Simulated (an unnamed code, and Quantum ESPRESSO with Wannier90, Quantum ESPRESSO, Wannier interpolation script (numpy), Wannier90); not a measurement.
**AgPt: Hall conductivities by two programs**

The same cell of AgPt goes through two programs. Which numbers are robust?

Program: unnamed code, and Quantum ESPRESSO with Wannier90. Level of theory: PBE, plane waves, spinors with spin–orbit coupling; Wannier interpolation. Results are calculated unless marked as measured.

Most raw output is cut from this account.

### Step 1. Set-up

It takes space group P-6m2 (No. 187, hexagonal). Conventional cell: a = 2.783 Å, b = 2.783 Å, c = 4.795 Å, α = 90.00°, β = 90.00°, γ = 120.00°. Nearest to Ag lie 6 Ag at 2.78 Å and 6 Pt at 2.89 Å. Pt has 6 Pt at 2.78 Å and 6 Ag at 2.89 Å nearest. Farther neighbours are not listed.

The cell is taken from the Materials Project. The cell comes from a database of computed structures and need not be a phase that has been made.

### Step 2. The state with spin–orbit coupling, the unnamed code

Without spin–orbit coupling the spin Hall conductivity of a non-magnetic crystal vanishes, so the run uses two-component states. It also sets the energy scale for the windows of the Wannier step. A path through the zone is solved too, as a test for the model.

input.yaml reads:

```yaml
crystal:
  lattice:
    - [2.783046805, 0.0, 0.0]
    - [-1.3915234025, 2.4101892331, 0.0]
    - [0.0, 0.0, 4.79510668]
  atoms:
    - { symbol: Ag, position: [0.0, 0.0, 0.5] }
    - { symbol: Pt, position: [0.66666667, 0.33333333, 0.0] }
kpoints:
  mp_grid: { grid: [9, 9, 5] }
  band_path:
    path:
      - [0.0, 0.0, 0.0]
      - [0.5, 0.0, 0.0]
      - [0.3333333333, 0.3333333333, 0.0]
      - [0.0, 0.0, 0.0]
      - [0.0, 0.0, 0.5]
      - [0.5, 0.0, 0.5]
    npoints: 15
scf:
  occupations: { method: fermi_dirac, width: 0.05 }
  n_extra_bands: 17
  max_iter: 120
  lower_state_search: "off"
hamiltonian:
  xc: pbe
  pseudopotentials: { kind: paw_fr, paw: { folder: soft_1 } }
magnetization:
  noncollinear: true
  spin_orbit: true
output:
  write_bands: true
  eigenvalues: true
checkpoint:
  write: ck
```

Command:

```console
$ dft run input.yaml --threads 4 --pin off --max-ram 9216MiB --backend cpu --events-out ev --progress --plain --runs-dir out
```

The job ended after 9 s (4 threads of Arm Neoverse V1, shared host; peak memory 0.52 GiB; 34 s of CPU time).

Numbers from this step:

```yaml
fermi_energy: 19.82 eV
```

The run, held to time reversal, converged; its Fermi energy lies at 19.82 eV on this program's zero.

### Step 3. Overlaps and projections

Hall sums need up to millions of k-points, far too many to solve directly. Wannier functions carry the Hamiltonian from a coarse mesh to any point. States in the frozen window are kept exactly on the mesh, and the wide outer window gives the s and p orbitals states to project on.

Trial orbitals: Ag 5s, Ag 5p, Ag 4d, Pt 6s, Pt 6p and Pt 5d (36 spinor functions). The windows are counted from the Fermi energy of the run before: outer to 39.0 eV above it, frozen to 3.0 eV.

input.yaml, the sections that differ from step 2:

```yaml
kpoints:
  mp_grid: { grid: [9, 9, 5] }
checkpoint:
  read: ck
output:
  wannier:
    kmesh: [6, 6, 3]
    projections:
      - { species: Ag, l: s, shell: 5 }
      - { species: Ag, l: p, shell: 5 }
      - { species: Ag, l: d, shell: 4 }
      - { species: Pt, l: s, shell: 6 }
      - { species: Pt, l: p, shell: 6 }
      - { species: Pt, l: d, shell: 5 }
    seedname: w
    disentanglement:
      window: [10.91, 58.87]
      frozen_window: [10.91, 22.82]
      conv_tol: 1.0e-07
      mix: 0.5
    minimise: true
    stability_check: false
    conv_tol: 1.0e-05
    max_iter: 1500
    write_tb: true
# crystal, scf, hamiltonian, magnetization: as in step 2
```

The job ended after 44 s (4 threads; peak memory 0.9 GiB; 2.5 min of CPU time).

Read from the output:

```
gauge-invariant spread      : 27.23 Å²
total spread                : 34.48 Å²
line searches of the spread : 1440
subspace iterations         : 267
```

### Step 4. Interpolation on dense meshes

The spin Berry curvature peaks sharply where spin–orbit coupling splits states near the Fermi energy, so the sum is repeated on finer meshes, and a temperature smooths the occupation step.

A script picks the subspace from the projections, lowers the spread by a short descent, and takes spin and orbital operators from the orthonormalised projections. Pairs of states closer than 0.02 eV are damped in the spin and orbital sums (the key broadening serves the optics alone). Meshes are rounded to multiples of the Wannier mesh, and the results are averaged over the point group, which imposes its zeros and equalities. The tops of the windows are set anew from the energies on the Wannier mesh. The key l_leaves_out drops the listed p shells from the orbital operator. 

berry.in reads:

```
seed = w
model = projections
fermi_energy = 19.82277
temperature = 300
threads = 4
electrons = 21
meshes = 30 30 15  72 72 36  102 102 51
reduce_mesh = true
outer_window = 10.91 58.00
frozen_window = 10.91 22.82
subspace_iterations = 15
spread_steps = 150
start = atomic
l_leaves_out = 2 5  # p shells of the metals
broadening = 0.1
plane = -0.0 -0.5 -0.5  0 1 0  0 0 1
plane_points = 61
node_window = 0.2
node_mesh = 14
bands_file = bands.tsv
path = 0 0 0  0.5 0 0  0.33333333 0.33333333 0  0 0 0  0 0 0.5  0.5 0 0.5
check_window = 1.5
```

Command:

```console
$ python berry.py berry.in
```

Run time: 94 s. Hardware: 4 threads; peak memory 0.53 GiB.

Counting electrons on the dense mesh moves the Fermi energy by +21 meV from the typed one; the mesh and smearing of the self-consistent run and the miss of the model all enter. All sums of the script use the moved value.

The model follows the run's bands within 1.5 eV of the Fermi energy to 8.7 meV r.m.s. and 42 meV at worst, inside the 50 and 400 meV that were set as limits.

On the meshes from coarse to fine the spin Hall component z:xy at 300 K reads 994, 1096 and 1022 (hbar/e) S/cm. The last step changes it by about 7 %.

T = 300 K, mesh [102, 102, 51]. The spin Hall conductivity by shift of the Fermi energy, zero at the neutral filling; values in (hbar/e) S/cm:

```
shift of the Fermi energy (eV)   z:xy  x:yz  y:zx
                         -1.50   -231  -378   290
                         -1.40      2   -84   339
                         -1.35    216  79.4   430
                         -1.25    638   586   413
                         -1.20    778   945   277
                         -1.10    785  1572  38.3
                         -1.00    175   752  20.2
                         -0.95   -136   245   201
                         -0.85   -262   504   618
                         -0.75    246   722   663
                         -0.70    540   881   648
                         -0.60    913  1014   632
                         -0.55   1024   954   619
                         -0.45   1190  1047   601
                         -0.35   1262  1141   766
                         -0.30   1300  1109   844
                         -0.20   1242  1084   966
                         -0.10   1118  1036  1054
                         -0.05   1104   986  1077
                          0.00   1022   984  1103
                          0.05   1017   951  1107
                          0.10    976   936  1114
                          0.20    962   890  1090
                          0.30    960   851  1048
                          0.35    968   836  1018
                          0.45   1011   777   929
                          0.55   1127   706   814
                          0.60    967   660   737
                          0.70    623   593   634
                          0.75    491   542   609
                          0.85    283   491   578
                          0.95    116   430   559
                          1.00   54.1   404   553
                          1.10  -35.6   342   550
                          1.20  -68.2   261   521
                          1.25  -97.2   250   519
                          1.35    -99   176   464
                          1.40   -119   176   453
                          1.50   -120   118   402
```

### Step 5. Self-consistent run, Quantum ESPRESSO

The second program starts from the same cell.

scf.in reads:

```
&control
  calculation = 'scf', prefix = 'w', outdir = './tmp', pseudo_dir = './pseudo'
/
&system
  ibrav = 0, nat = 2, ntyp = 2
  ecutwfc = 71
  occupations = 'smearing', smearing = 'fd', degauss = 0.003675
  nbnd = 55
  noncolin = .true., lspinorb = .true.
/
&electrons
  conv_thr = 1e-09, mixing_beta = 0.4, mixing_mode = 'plain', electron_maxstep = 100
/
CELL_PARAMETERS angstrom
 2.78304681 0.00000000 0.00000000
 -1.39152340 2.41018923 0.00000000
 0.00000000 0.00000000 4.79510668
ATOMIC_SPECIES
 Ag 1.0 Ag.upf
 Pt 1.0 Pt.upf
ATOMIC_POSITIONS crystal
 Ag 0.00000000 0.00000000 0.50000000
 Pt 0.66666667 0.33333333 0.00000000
K_POINTS automatic
 9 9 5 0 0 0
```

Command:

```console
$ OMP_NUM_THREADS=1 mpirun -n 4 pw.x -nk 4 -in scf.in > scf.out
```

This step gave:

```yaml
fermi_energy: 20.01 eV
```

The run, held to time reversal, converged; its Fermi energy lies at 20.01 eV on this program's zero.

### Step 6. Non-self-consistent run

This interface needs every point of a uniform mesh, without symmetry, and many empty states for the outer window.

nscf.in reads:

```
&control
  calculation = 'nscf', prefix = 'w', outdir = './tmp', pseudo_dir = './pseudo', verbosity = 'low'
/
&system
  ibrav = 0, nat = 2, ntyp = 2
  ecutwfc = 71
  occupations = 'smearing', smearing = 'fd', degauss = 0.003675
  nbnd = 90
  noncolin = .true., lspinorb = .true.
  nosym = .true., noinv = .true.
/
&electrons
  conv_thr = 1e-09, mixing_beta = 0.4, mixing_mode = 'plain', electron_maxstep = 100, diago_full_acc = .true.
/
CELL_PARAMETERS angstrom
 2.78304681 0.00000000 0.00000000
 -1.39152340 2.41018923 0.00000000
 0.00000000 0.00000000 4.79510668
ATOMIC_SPECIES
 Ag 1.0 Ag.upf
 Pt 1.0 Pt.upf
ATOMIC_POSITIONS crystal
 Ag 0.00000000 0.00000000 0.50000000
 Pt 0.66666667 0.33333333 0.00000000
K_POINTS crystal
108
 0.0000000000 0.0000000000 0.0000000000 0.00925926
 0.0000000000 0.0000000000 0.3333333333 0.00925926
 0.0000000000 0.0000000000 0.6666666667 0.00925926
 ... (the rest of the uniform mesh)
```

Command:

```console
$ OMP_NUM_THREADS=1 mpirun -n 4 pw.x -nk 4 -in nscf.in > nscf.out
```

### Step 7. Overlaps, projections and spin matrices

Overlaps between neighbouring points give spreads and the position operator; the spin matrices serve the spin current.

pw2wan.in reads:

```
&inputpp
  outdir = './tmp', prefix = 'w', seedname = 'w'
  write_mmn = .true., write_amn = .true., write_spn = .true., spn_formatted = .true.
/
```

Command:

```console
$ OMP_NUM_THREADS=1 mpirun -n 4 pw2wannier90.x -in pw2wan.in > pw2wannier90.out
```

### Step 8. Wannier90

The subspace is chosen for smoothness across the zone with the frozen states kept; with no localisation steps the functions are the projections of the trial orbitals on that subspace.

w.win reads:

```
num_wann = 36
num_bands = 74
exclude_bands = 1-16
dis_win_max = 60.57
dis_froz_max = 23.01
dis_num_iter = 100
dis_conv_tol = 1e-7
dis_mix_ratio = 0.8
num_iter = 0
conv_tol = 1e-6
conv_window = 4
num_print_cycles = 50
guiding_centres = true
spinors = true
spn_formatted = true
write_u_matrices = true
begin projections
f=0.000000,0.000000,0.500000:s;p;d
f=0.666667,0.333333,0.000000:s;p;d
end projections
begin unit_cell_cart
ang
 2.78304681 0.00000000 0.00000000
 -1.39152340 2.41018923 0.00000000
 0.00000000 0.00000000 4.79510668
end unit_cell_cart
begin atoms_frac
Ag 0.00000000 0.00000000 0.50000000
Pt 0.66666667 0.33333333 0.00000000
end atoms_frac
mp_grid = 6 6 3
begin kpoints
 0.0000000000 0.0000000000 0.0000000000
 0.0000000000 0.0000000000 0.3333333333
 0.0000000000 0.0000000000 0.6666666667
 ... (the rest of the uniform mesh)
end kpoints
```

Command:

```console
$ OMP_NUM_THREADS=1 mpirun -n 4 wannier90.x w > wannier90.out
```

Wannier90's subspace iteration was stopped at its cap, which is common practice; the check of the interpolation is the first test of the model.

Read from the output:

- gauge-invariant spread: 26.89 Å²
- diagonal spread: 0.02885 Å²
- off-diagonal spread: 19.85 Å²
- total spread: 46.77 Å²

Interpolated by postw90 (geninterp) along a path through the zone, the model misses the run's bands near the Fermi energy by 16 meV r.m.s. (108 meV at most).

### Step 9. Sums over the zone

The same sums are made on Wannier90's model.

A script takes Wannier90's subspace and gauge as they are, with no iterations of its own, and reads the exact spin matrices. Pairs of states closer than 0.02 eV are damped in the spin and orbital sums (the key broadening serves the optics alone). Meshes are rounded to multiples of the Wannier mesh, and the results are averaged over the point group, which imposes its zeros and equalities. The key l_leaves_out drops the listed p shells from the orbital operator. 

berry.in reads:

```
seed = w
model = wannier90
reduce_mesh = true
fermi_energy = 20.01281
temperature = 300
threads = 4
electrons = 21
meshes = 30 30 15  72 72 36  102 102 51
outer_window = 11.05 60.57
frozen_window = 11.05 23.01
l_leaves_out = 2 5  # p shells of the metals
broadening = 0.05
plane = -0.0 -0.5 -0.5  0 1 0  0 0 1
plane_points = 61
node_window = 0.2
node_mesh = 14
```

Command:

```console
$ python berry.py berry.in
```

Wall time 67 s (4 threads); peak memory 0.49 GiB; 3.7 min of CPU time.

The model follows the run's bands within 1.5 eV of the Fermi energy to 16 meV r.m.s. and 108 meV at worst, inside the 50 and 400 meV that were set as limits.

On the meshes from coarse to fine the spin Hall component z:xy at 300 K reads 944, 1112 and 1023 (hbar/e) S/cm. The last step changes it by about 9 %.

### Step 10. The two chains compared

Potentials: PAW in the unnamed code, norm-conserving in Quantum ESPRESSO. Cutoffs 420 and 966 eV, self-consistent meshes 9×9×5 and 9×9×5, smearing 0.05 and 0.05 eV.

| quantity | unnamed code | Quantum ESPRESSO |
| --- | --- | --- |
| spin Hall conductivity ((hbar/e) S/cm) | 1022 | 1023 |
| miss along the path near the Fermi energy, r.m.s. (eV) | 0.008746 | 0.0164 |

The runs together, line x:yz. Spin Hall conductivity, x:yz against shift of the Fermi energy, zero at the neutral filling; values in (hbar/e) S/cm:

```
shift of the Fermi energy (eV)  unnamed  Quantum ESPRESSO
                         -1.50    -378              -366
                         -1.40     -84             -96.8
                         -1.30     300               253
                         -1.20     945               863
                         -1.10    1572              1506
                         -1.00     752               680
                         -0.90     278               272
                         -0.80     618               568
                         -0.65    1015               913
                         -0.55     954               906
                         -0.45    1047               993
                         -0.35    1141              1109
                         -0.25    1098              1064
                         -0.15    1035               997
                         -0.05     986               942
                          0.00     984               931
                          0.05     951               896
                          0.15     919               863
                          0.25     884               838
                          0.35     836               799
                          0.45     777               745
                          0.55     706               679
                          0.65     627               609
                          0.80     516               507
                          0.90     450               445
                          1.00     404               398
                          1.10     342               344
                          1.20     261               275
                          1.30     214               247
                          1.40     176               206
                          1.50     118               163
```

### Step 11. By hand

The volume an atom is 16.08 Å³, and its cube root, d = 2.52 Å, serves as a length scale. One conductance quantum over that length gives (e²/h)/d = 3.874×10⁻⁵ S / 2.52×10⁻⁸ cm = 1537 S/cm. The computed 1023 (ħ/e) × S/cm is 0.67 of that. For a sample with a resistivity of 50 μΩ cm (σ = 2×10⁴ S/cm, a value assumed for the example) the spin Hall angle, θ = (2e/ħ) σ_s/σ, would be 2 × 1023/20000 = 10 %; authors who leave out the factor 2 quote half of that.

### Step 12. Results

```json
{
  "spin Hall conductivity, the unnamed code": "1022 (hbar/e) S/cm",
  "spin Hall conductivity, Quantum ESPRESSO": "1023 (hbar/e) S/cm"
}
```

**Reading.** The spin Hall conductivities, 1022 and 1023, differ by 0.098 % of the larger, which lies inside the last mesh step of the sums (89), so no difference between the programs is shown. Along the transition series the intrinsic spin Hall conductivity tends to be negative up to about seven s and d electrons an atom and positive beyond, following the sign of L·S. This crystal has 10, and its sign follows the trend. Over the scan the two curves (x:yz) lie furthest apart at a shift of -0.65 eV (1015 against 913), which is 6.5 % of the larger curve's peak. Both models are summed by one script on like meshes, so this tests the states and the Wannier functions, not the sum. The spin operators differ too: projected for the unnamed code, exact for Quantum ESPRESSO. Only the intrinsic part is computed; wherever there are carriers, scattering adds side-jump and skew parts of either sign. The cell comes from a database of computed structures and need not be a phase that has been made.

[Logs and program files are shortened in this print: banners, set-up blocks, solver, clock and traceback lines can be left out without a mark of their own.]

[Logs are printed without paths, hosts, clocks, repeated set-up lines and the standing remarks that a program may print on its own settings, such as how far it seeks lower states.]

[Hosts, paths, dates, database ids (printed as entryN), source tags and the programs' standing remarks are cut or masked in the printed files.]

[Where a cell is said to come from a database of computed structures, the database is the Materials Project.]

[Lattice constants of own cells that a recipe calls measured were typed without a cited source.]

[This study's Quantum ESPRESSO runs used version 7.5.]
